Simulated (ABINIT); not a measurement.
# Cs (Im-3m): phonons and their coupling to the electrons, part 5 of 5

Aim: phonons of metallic Cs (Im-3m) and how strongly they couple to the electrons.

ABINIT 10.8.3; DFT LDA, scalar-relativistic, plane waves, PseudoDojo norm-conserving pseudopotentials.

So far, electron-phonon coupling constant: step 10 (coupling on the Fermi surface) 0.565. Also logarithmic mean frequency weighted by the coupling (K): step 10 14.4. The relaxed cell has a = 5.769 Å (conventional setting).

### Step 11. Coupling on the Fermi surface

The same sum with Gaussians of 0.14 eV shows how far λ hangs on the way of summing.

eph.abi reads:

```
# electron-phonon driver
optdriver 7
eph_task 1
getwfk_filepath "nscfo_WFK"
getddb_filepath "all_DDB"
getdvdb_filepath "all_DVDB"
ddb_ngqpt 4 4 4
eph_intmeth 1
eph_fsmear 0.005
eph_fsewin 0.15
symdynmat 0
dipdip 0
dipquad 0
quadquad 0
ph_ngqpt 12 12 12
ph_nqshift 1
ph_qshift 0.0 0.0 0.0
ph_intmeth 1
ph_smear 3.0 meV
ph_ndivsm 8
ph_nqpath 6
ph_qpath 
    0.0 0.0 0.0
    0.5 -0.5 0.5
    0.0 0.0 0.5
    0.0 0.0 0.0
    0.25 0.25 0.25
    0.5 -0.5 0.5
prtphdos 0

# basis, mesh and filling
ecut 18.0
ngkpt 16 16 16
nshiftk 1
shiftk 0.0 0.0 0.0
istwfk *1
occopt 7
tsmear 0.01
nband 10
nstep 100
diemac 1000000.0
prtebands 0
prtgsr 0

# cell and atoms
acell 9.440841306 9.440841306 9.440841306
rprim 
    -0.5773502692 0.5773502692 0.5773502692
    0.5773502692 -0.5773502692 0.5773502692
    0.5773502692 0.5773502692 -0.5773502692
ntypat 1
znucl 55
natom 1
typat 1
xred 
    0.0 0.0 0.0
pp_dirpath "./pseudo"
pseudos "Cs.upf"
```

The run is started by

```console
$ OMP_NUM_THREADS=1 mpirun -n 4 abinit eph.abi > eph.log
```

eph.abo, the main output file:

```text
[banners, grids, parts of the stress and lines that vanish by symmetry left out]
- input  file    -> eph.abi
- output file    -> eph.abo
- root for input  files -> ephi
- root for output files -> epho

 Symmetries : space group Im -3 m (#229); Bravais cI (body-center cubic)
================================================================================
 Values of the parameters that define the memory need of the present run
     intxc =       0    ionmov =       0      iscf =       7    lmnmax =       8
     lnmax =       8     mgfft =      40  mpssoang =       4    mqgrid =    3001
     natom =       1  nloc_mem =       1    nspden =       1   nspinor =       1
    nsppol =       1      nsym =      48    n1xccc =    2501    ntypat =       1
    occopt =       7   xclevel =       1
-    mband =          10        mffmem =           1         mkmem =          37
       mpw =        2398          nfft =       64000          nkpt =         145
================================================================================
================================================================================

--------------------------------------------------------------------------------
------------- Echo of variables that govern the present computation ------------
--------------------------------------------------------------------------------
-
- outvars: echo of selected default values
-   iomode0 =  0 , fftalg0 =312 , wfoptalg0 =  0
-
- outvars: echo of global parameters not present in the input file
-  max_nthreads =    1
-
 -outvars: echo values of preprocessed input variables --------
            acell      9.4408413060E+00  9.4408413060E+00  9.4408413060E+00 Bohr
              amu      1.32905430E+02
        ddb_ngqpt        4    4    4
           dipdip           0
          dipquad           0
             ecut      1.80000000E+01 Hartree
       eph_fsewin      1.50000000E-01 Hartree
       eph_fsmear      5.00000000E-03 Hartree
      eph_intmeth           1
-          fftalg         312
           istwfk        1    0    0    0    0    0    0    0    1    0
                         0    0    0    0    0    0    0    0    0    0
                         0    0    0    0    0    0    0    0    0    0
                         0    0    0    0    0    0    0    0    0    0
                         0    0    0    0    0    0    0    0    0    0
                       outvar_i_n : Printing only first  50 k-points.
              ixc       -1012
              kpt      0.00000000E+00  0.00000000E+00  0.00000000E+00
                       6.25000000E-02  0.00000000E+00  0.00000000E+00
                       1.25000000E-01  0.00000000E+00  0.00000000E+00
                       1.87500000E-01  0.00000000E+00  0.00000000E+00
                       [...]
                       outvar_i_n : Printing only first  50 k-points.
         kptrlatt       16    0    0      0   16    0      0    0   16
          kptrlen      1.51053461E+02
P           mkmem          37
            natom           1
            nband          10
            ngfft          40      40      40
             nkpt         145
            nstep         100
             nsym          48
           ntypat           1
              occ      2.000000  2.000000  2.000000  2.000000  1.000000  0.000000
                       0.000000  0.000000  0.000000  0.000000
                       2.000000  2.000000  2.000000  2.000000  1.000000  0.000000
                       0.000000  0.000000  0.000000  0.000000
                       [...]
                       prtocc : prtvol=0, do not print more k-points.
           occopt           7
        optdriver           7
       ph_intmeth        1
        ph_ndivsm           8
         ph_ngqpt       12   12   12
        ph_nqpath           6
         ph_smear      1.10247967E-04 Hartree
        prtebands           0
           prtgsr           0
         prtphdos           0
         quadquad           0
            rprim     -5.7735026920E-01  5.7735026920E-01  5.7735026920E-01
                       5.7735026920E-01 -5.7735026920E-01  5.7735026920E-01
                       5.7735026920E-01  5.7735026920E-01 -5.7735026920E-01
          spgroup         229
        symdynmat        0
           symrel      1  0  0   0  1  0   0  0  1      -1  0  0   0 -1  0   0  0 -1
                      -1 -1 -1   0  0  1   0  1  0       1  1  1   0  0 -1   0 -1  0
                       0  1  0   1  0  0  -1 -1 -1       0 -1  0  -1  0  0   1  1  1
                       0  0  1  -1 -1 -1   1  0  0       0  0 -1   1  1  1  -1  0  0
                       [...]
            typat      1
              wtk        0.00024    0.00293    0.00293    0.00293    0.00293    0.00293
                         0.00293    0.00293    0.00146    0.00586    0.01172    0.01172
                         0.01172    0.01172    0.01172    0.01172    0.00586    0.01172
                         0.01172    0.01172    0.01172    0.00586    0.00586    0.01172
                       [...]
                       outvars : Printing only first  50 k-points.
            znucl       55.00000

================================================================================

 chkinp: Checking input parameters for consistency.

================================================================================
== DATASET  1 ==================================================================
-   mpi_nproc: 4, omp_nthreads: 1 (-1 if OMP is not activated)

--- !DatasetInfo
iteration_state: {dtset: 1, }
dimensions: {natom: 1, nkpt: 145, mband: 10, nsppol: 1, nspinor: 1, nspden: 1, mpw: 2398, }
cutoff_energies: {ecut:  18.0, pawecutdg:  -1.0, }
electrons: {nelect:   9.00000000E+00, charge:   0.00000000E+00, occopt:   7.00000000E+00, tsmear:   1.00000000E-02, }
meta: {optdriver: 7, eph_task: 1, }
...

 mkfilename: getwfk from: nscfo_WFK

 mkfilename: getddb from: all_DDB

 mkfilename: getdvdb from: all_DVDB

- Reading GS states from WFK file: nscfo_WFK
- Reading DDB from file: all_DDB
- Reading DVDB from file: all_DVDB

  ==== Info on the Cryst% object ====
 Real(R)+Recip(G) space primitive vectors, cartesian coordinates (Bohr,Bohr^-1):
 R(1)= -5.4506723  5.4506723  5.4506723  G(1)=  0.0000000  0.0917318  0.0917318
 R(2)=  5.4506723 -5.4506723  5.4506723  G(2)=  0.0917318  0.0000000  0.0917318
 R(3)=  5.4506723  5.4506723 -5.4506723  G(3)=  0.0917318  0.0917318  0.0000000
 Unit cell volume ucvol=  6.4775415E+02 bohr^3
 Angles (23,13,12)=  1.09471221E+02  1.09471221E+02  1.09471221E+02 degrees
 Time-reversal symmetry is present
 Reduced atomic positions [iatom, xred, symbol]:
    1)    0.0000000  0.0000000  0.0000000  Cs

 DDB file with 8 blocks has been read.
- Cannot find dielectric tensor and Born effective charges in DDB file: all_DDB
 Values initialized with zeros.
- Cannot find quadrupole tensor in DDB file: all_DDB
 Values initialized with zeros.
       Homogeneous q point set in the B.Z.
 Grid q points  :       64
  1)   0.00000000E+00  0.00000000E+00  0.00000000E+00
  2)   2.50000000E-01  0.00000000E+00  0.00000000E+00
  3)   5.00000000E-01  0.00000000E+00  0.00000000E+00
  4)  -2.50000000E-01  0.00000000E+00  0.00000000E+00
  5)   0.00000000E+00  2.50000000E-01  0.00000000E+00
  6)   2.50000000E-01  2.50000000E-01  0.00000000E+00
  7)   5.00000000E-01  2.50000000E-01  0.00000000E+00
  8)  -2.50000000E-01  2.50000000E-01  0.00000000E+00
  9)   0.00000000E+00  5.00000000E-01  0.00000000E+00
 10)   2.50000000E-01  5.00000000E-01  0.00000000E+00
 11)   5.00000000E-01  5.00000000E-01  0.00000000E+00
 12)  -2.50000000E-01  5.00000000E-01  0.00000000E+00
 13)   0.00000000E+00 -2.50000000E-01  0.00000000E+00
 14)   2.50000000E-01 -2.50000000E-01  0.00000000E+00
[...]
58)   2.50000000E-01  5.00000000E-01 -2.50000000E-01
 59)   5.00000000E-01  5.00000000E-01 -2.50000000E-01
 60)  -2.50000000E-01  5.00000000E-01 -2.50000000E-01
 61)   0.00000000E+00 -2.50000000E-01 -2.50000000E-01
 62)   2.50000000E-01 -2.50000000E-01 -2.50000000E-01
 63)   5.00000000E-01 -2.50000000E-01 -2.50000000E-01
 64)  -2.50000000E-01 -2.50000000E-01 -2.50000000E-01

 The interatomic forces have been obtained

--- Pseudopotential description ------------------------------------------------
- pspini: atom type   1  psp file is ./pseudo/Cs.upf

   1.95185284E+02                                ecore*ucvol(ha*bohr**3)
--------------------------------------------------------------------------------

 Linear tetrahedron method.
 Mesh step:  10.0 (meV) with npts: 3197
 From emin: -24.1 to emax:   7.9 (eV)
 Number of k-points in the IBZ: 145
 Fermi level:   1.92594730E+00 (eV)
 Total electron DOS at Fermi level in states/eV:   1.45261829E+00
 Total number of electrons at eF:    9.0

- Writing electron DOS to file: epho_EDOS

 ==== Fermi surface info ====
 FS integration done with gaussian method and broadening:  0.1 (meV)
 Total number of k-points in the full mesh: 4096
 For spin: 1
    Number of BZ k-points close to the Fermi surface: 4096 [100.0 %]
    Maximum number of bands crossing the Fermi level: 6
    min band: 5
    Max band: 10

 q-point =    0.000000E+00    0.000000E+00    0.000000E+00
 Mode number    Frequency (Ha)  Linewidth (Ha)  Lambda(q,n)
    1        0.000000E+00    0.000000E+00    0.000000E+00
    2        0.000000E+00    0.000000E+00    0.000000E+00
    3        0.000000E+00    0.000000E+00    0.000000E+00

 q-point =    2.500000E-01    0.000000E+00    0.000000E+00
 Mode number    Frequency (Ha)  Linewidth (Ha)  Lambda(q,n)
    1        2.719693E-05    4.867917E-08    5.299700E-01
    2        7.661799E-05    8.418875E-08    1.154890E-01
    3        1.240281E-04    1.625236E-07    8.507937E-02

 q-point =    5.000000E-01    0.000000E+00    0.000000E+00
 Mode number    Frequency (Ha)  Linewidth (Ha)  Lambda(q,n)
    1        3.689228E-05    8.786198E-08    5.198499E-01
    2        1.080617E-04    1.265607E-07    8.727778E-02
    3        1.870346E-04    6.926916E-08    1.594571E-02

 q-point =    2.500000E-01    2.500000E-01    0.000000E+00
 Mode number    Frequency (Ha)  Linewidth (Ha)  Lambda(q,n)
    1        6.723670E-05    9.839766E-08    1.752750E-01
    2        1.255798E-04    2.774655E-08    1.416828E-02
    3        1.672889E-04    7.324573E-08    2.107638E-02

 q-point =    2.500000E-01    2.500000E-01    2.500000E-01
 Mode number    Frequency (Ha)  Linewidth (Ha)  Lambda(q,n)
[...]
q-point =   -2.500000E-01    2.500000E-01    2.500000E-01
 Mode number    Frequency (Ha)  Linewidth (Ha)  Lambda(q,n)
[...]
3        1.267533E-04    1.090648E-07    5.466560E-02

 q-point =    5.000000E-01    5.000000E-01    2.500000E-01
 Mode number    Frequency (Ha)  Linewidth (Ha)  Lambda(q,n)
    1        1.157744E-04    2.566047E-08    1.541656E-02
    2        1.399819E-04    3.278084E-08    1.347175E-02
    3        1.755738E-04    4.259131E-08    1.112627E-02

 q-point =    5.000000E-01    5.000000E-01    5.000000E-01
 Mode number    Frequency (Ha)  Linewidth (Ha)  Lambda(q,n)
    1        1.663225E-04    1.276037E-08    3.714575E-03
    2        1.663225E-04    1.276037E-08    3.714575E-03
    3        1.663225E-04    1.276080E-08    3.714699E-03

 lambda=   0.2961

== END DATASET(S) ==============================================================
================================================================================

 -outvars: echo values of variables after computation
            acell      9.4408413060E+00  9.4408413060E+00  9.4408413060E+00 Bohr
           etotal      0.0000000000E+00
            fcart      0.0000000000E+00  0.0000000000E+00  0.0000000000E+00
           strten      0.0000000000E+00  0.0000000000E+00  0.0000000000E+00
================================================================================
```

Run time: 3.7 min. Hardware: 4 MPI ranks of Arm Neoverse V1, shared host.

Numbers from this step:

* electron-phonon coupling constant: 0.2961
* logarithmic mean frequency weighted by the coupling: 16.4 K

Couplings of single modes at the solved wavevectors; frequencies and widths converted from Hartree. Mode couplings:

| q (fractions) | mode | frequency (cm⁻¹) | lambda | linewidth (GHz) |
| --- | --- | --- | --- | --- |
| 0.25 0 0 | 1 | 6 | 0.53 | 0.32 |
| 0.25 0 0 | 2 | 16.8 | 0.1155 | 0.55 |
| 0.25 0 0 | 3 | 27.2 | 0.0851 | 1.07 |
| 0.5 0 0 | 1 | 8.1 | 0.5198 | 0.58 |
| 0.5 0 0 | 2 | 23.7 | 0.0873 | 0.83 |
| 0.5 0 0 | 3 | 41 | 0.0159 | 0.46 |
| 0.25 0.25 0 | 1 | 14.8 | 0.1753 | 0.65 |
| 0.25 0.25 0 | 2 | 27.6 | 0.0142 | 0.18 |
| 0.25 0.25 0 | 3 | 36.7 | 0.0211 | 0.48 |
| 0.25 0.25 0.25 | 1 | 30.1 | 0.0234 | 0.36 |
| 0.25 0.25 0.25 | 2 | 30.1 | 0.0234 | 0.36 |
| 0.25 0.25 0.25 | 3 | 30.1 | 0.0234 | 0.36 |
| -0.25 0.25 0.25 | 1 | 24.7 | 0.0362 | 0.38 |
| -0.25 0.25 0.25 | 2 | 24.7 | 0.0362 | 0.38 |
| -0.25 0.25 0.25 | 3 | 27.8 | 0.0547 | 0.72 |
| 0.5 0.5 0.25 | 1 | 25.4 | 0.0154 | 0.17 |
| 0.5 0.5 0.25 | 2 | 30.7 | 0.0135 | 0.22 |
| 0.5 0.5 0.25 | 3 | 38.5 | 0.0111 | 0.28 |
| 0.5 0.5 0.5 | 1 | 36.5 | 0.0037 | 0.08 |
| 0.5 0.5 0.5 | 2 | 36.5 | 0.0037 | 0.08 |
| 0.5 0.5 0.5 | 3 | 36.5 | 0.0037 | 0.08 |

ω_log is not in the output file: it is worked out here from the mode couplings with the weights of the stars. The run also writes an interpolated α²F; it is smeared by 3 meV, which distorts soft spectra, and is not used here.

λ sums to 0.30 on the q mesh, where the acoustic modes at Γ count as zero, against 0.56 by tetrahedra; the strongest single coupling, 0.53, is that of mode 1 at q = (0.25 0 0).

### Step 12. Electron-phonon sums

The same sum with Gaussians of 0.27 eV shows how far λ hangs on the way of summing.

Changes to eph.abi since step 11:

```diff
@@ -8,3 +8,3 @@
 eph_intmeth 1
-eph_fsmear 0.005
+eph_fsmear 0.01
 eph_fsewin 0.15
```

eph.abo, the main output file:

```text
[banners, grids, parts of the stress and lines that vanish by symmetry left out]
- input  file    -> eph.abi
- output file    -> eph.abo
- root for input  files -> ephi
[...]
Symmetries : space group Im -3 m (#229); Bravais cI (body-center cubic)
[...]
mpw =        2398          nfft =       64000          nkpt =         145
[...]
== DATASET  1 ==================================================================
[...]
cutoff_energies: {ecut:  18.0, pawecutdg:  -1.0, }
[...]
Total number of k-points in the full mesh: 4096
[...]
lambda=   0.2276
[...]
fcart      0.0000000000E+00  0.0000000000E+00  0.0000000000E+00
           strten      0.0000000000E+00  0.0000000000E+00  0.0000000000E+00
================================================================================

[key lines of the parts left out:]
Fermi level:   1.92594730E+00 (eV)
```

The job ended after 3.6 min (4 MPI ranks).

Read from the output:

```
electron-phonon coupling constant                   : 0.2276
logarithmic mean frequency weighted by the coupling : 17.1 K
```

Couplings of single modes at the solved wavevectors; frequencies and widths converted from Hartree. Mode couplings:

| q (fractions) | mode | frequency (cm⁻¹) | lambda | linewidth (GHz) |
| --- | --- | --- | --- | --- |
| 0.25 0 0 | 1 | 6 | 0.3802 | 0.23 |
| 0.25 0 0 | 2 | 16.8 | 0.0658 | 0.32 |
| 0.25 0 0 | 3 | 27.2 | 0.062 | 0.78 |
| 0.5 0 0 | 1 | 8.1 | 0.4451 | 0.49 |
| 0.5 0 0 | 2 | 23.7 | 0.0561 | 0.54 |
| 0.5 0 0 | 3 | 41 | 0.0172 | 0.49 |
| 0.25 0.25 0 | 1 | 14.8 | 0.1198 | 0.44 |
| 0.25 0.25 0 | 2 | 27.6 | 0.0193 | 0.25 |
| 0.25 0.25 0 | 3 | 36.7 | 0.0222 | 0.51 |
| 0.25 0.25 0.25 | 1 | 30.1 | 0.0236 | 0.36 |
| 0.25 0.25 0.25 | 2 | 30.1 | 0.0236 | 0.36 |
| 0.25 0.25 0.25 | 3 | 30.1 | 0.0236 | 0.36 |
| -0.25 0.25 0.25 | 1 | 24.7 | 0.0313 | 0.32 |
| -0.25 0.25 0.25 | 2 | 24.7 | 0.0313 | 0.32 |
| -0.25 0.25 0.25 | 3 | 27.8 | 0.044 | 0.58 |
| 0.5 0.5 0.25 | 1 | 25.4 | 0.0267 | 0.29 |
| 0.5 0.5 0.25 | 2 | 30.7 | 0.0176 | 0.28 |
| 0.5 0.5 0.25 | 3 | 38.5 | 0.0121 | 0.3 |
| 0.5 0.5 0.5 | 1 | 36.5 | 0.0088 | 0.2 |
| 0.5 0.5 0.5 | 2 | 36.5 | 0.0088 | 0.2 |
| 0.5 0.5 0.5 | 3 | 36.5 | 0.0088 | 0.2 |

ω_log is not in the output file: it is worked out here from the mode couplings with the weights of the stars. The run also writes an interpolated α²F; it is smeared by 3 meV, which distorts soft spectra, and is not used here.

λ sums to 0.23 on the q mesh, where the acoustic modes at Γ count as zero, against 0.56 by tetrahedra; the strongest single coupling, 0.45, is that of mode 1 at q = (0.5 0 0).

### Step 13. The ways of summing compared

On a dense enough mesh, tetrahedra and narrow Gaussians give the same coupling.

λ by way of summing:

| Fermi-surface sums | lambda (q mesh) | ω_log (K) | CPU time (s) |
| --- | --- | --- | --- |
| tetrahedra | 0.565 | 14.4 | 416.7 |
| Gaussian 0.005 Ha | 0.2961 | 16.4 | 873 |
| Gaussian 0.01 Ha | 0.2276 | 17.1 | 868 |

On the q mesh λ spans 0.23 to 0.56, so the value hangs on the way of summing and is not settled.

### Step 14. Outcome

```json
{"space group after relaxation": "Im-3m", "volume per atom": "96.0 Å³", "q mesh": "4×4×4", "lowest mode on the q mesh (acoustic ones at the zone centre apart)": "5.92 cm⁻¹", "zero-point energy per atom": "4.73 meV", "heat capacity at 300 K": "24.9 J/(mol atoms K)", "vibrational entropy at 300 K": "79.5 J/(mol atoms K)", "electron-phonon coupling constant": "0.565", "logarithmic mean frequency weighted by the coupling": "14.4 K", "density of states at the Fermi level": "1.45 states/eV/cell", "imaginary modes on the q mesh": "none"}
```

**Reading.** These meshes don't fix the electron-phonon coupling of Cs (Im-3m): λ on the q mesh runs from 0.23 to 0.56 with the way of summing. Cs (Im-3m) is dynamically stable on the 4×4×4 mesh; its spectrum reaches 41 cm⁻¹. These are harmonic frequencies at zero temperature: anharmonic shifts and linewidths and thermal expansion are left out. Spin-orbit coupling is left out, which can matter for the heavy elements here. In a metal the frequencies hang on the k mesh and the smearing, most of all near Kohn anomalies. The relaxed cell is 14 % smaller in volume than the measured one, and all results belong to that cell.

[Host names and launcher messages were left out of these logs when they were recorded.]

[Logs are printed without paths, hosts, clocks, repeated set-up lines and the standing remarks that a program may print on its own settings, such as how far it seeks lower states.]

[Hosts, paths, dates, database ids (printed as entryN), source tags and the programs' standing remarks are cut or masked in the printed files.]
